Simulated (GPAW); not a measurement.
An input for GPAW 26.7.0 (LiF (Griceite)):

```python
import json
import numpy as np
from gpaw.mpi import world
from gpaw.response.g0w0 import G0W0

gw = G0W0('full.gpw',
    filename='gw',
    kpts=[0],
    bands=(2, 6),
    ecut=125,
    nbands=51,
    integrate_gamma='WS',
    ppa=True)
gw.calculate()
res = {mode: {k: v for k, v in r.items() if k != 'sigma_eskwn'}
       for mode, r in gw.all_results.items()}

if world.rank == 0:
    with open('result.json', 'w') as f:
        json.dump(res, f, default=lambda x: x.tolist())
```

```sh
mpirun -n 4 gpaw python run.py
```

The stored states that it reads are on a 6×6×6 mesh. It takes space group Fm-3m (No. 225, cubic). The conventional cell has a = 4.028 Å, b = 4.028 Å, c = 4.028 Å, α = 90.00°, β = 90.00°, γ = 90.00°. Li has 6 F at 2.01 Å nearest. Nearest to F lie 6 Li at 2.01 Å. Farther neighbours and most contacts between anions are not listed.

**Question.** Estimate wall time and host memory on 4 MPI ranks of Arm Neoverse V2, shared host.

It took 16 s; on shared hardware allow 8.1 s to 32 s. Peak host memory was 0.89 GiB.

The screening grows as filled bands × empty bands × pairs of k points, times the square of the screening basis for the matrix.

[Paths, hosts, dates, memory and timing lines, banners, echoed tables and standing remarks are left out of the program output.]

[Logs are printed without paths, hosts, clocks, repeated set-up lines and the standing remarks that a program may print on its own settings, such as how far it seeks lower states.]

[Runs of the session that timed out or met a known fault of the program may be left out.]

[Hosts, paths, dates, database ids (printed as entryN), source tags and the programs' standing remarks are cut or masked in the printed files.]
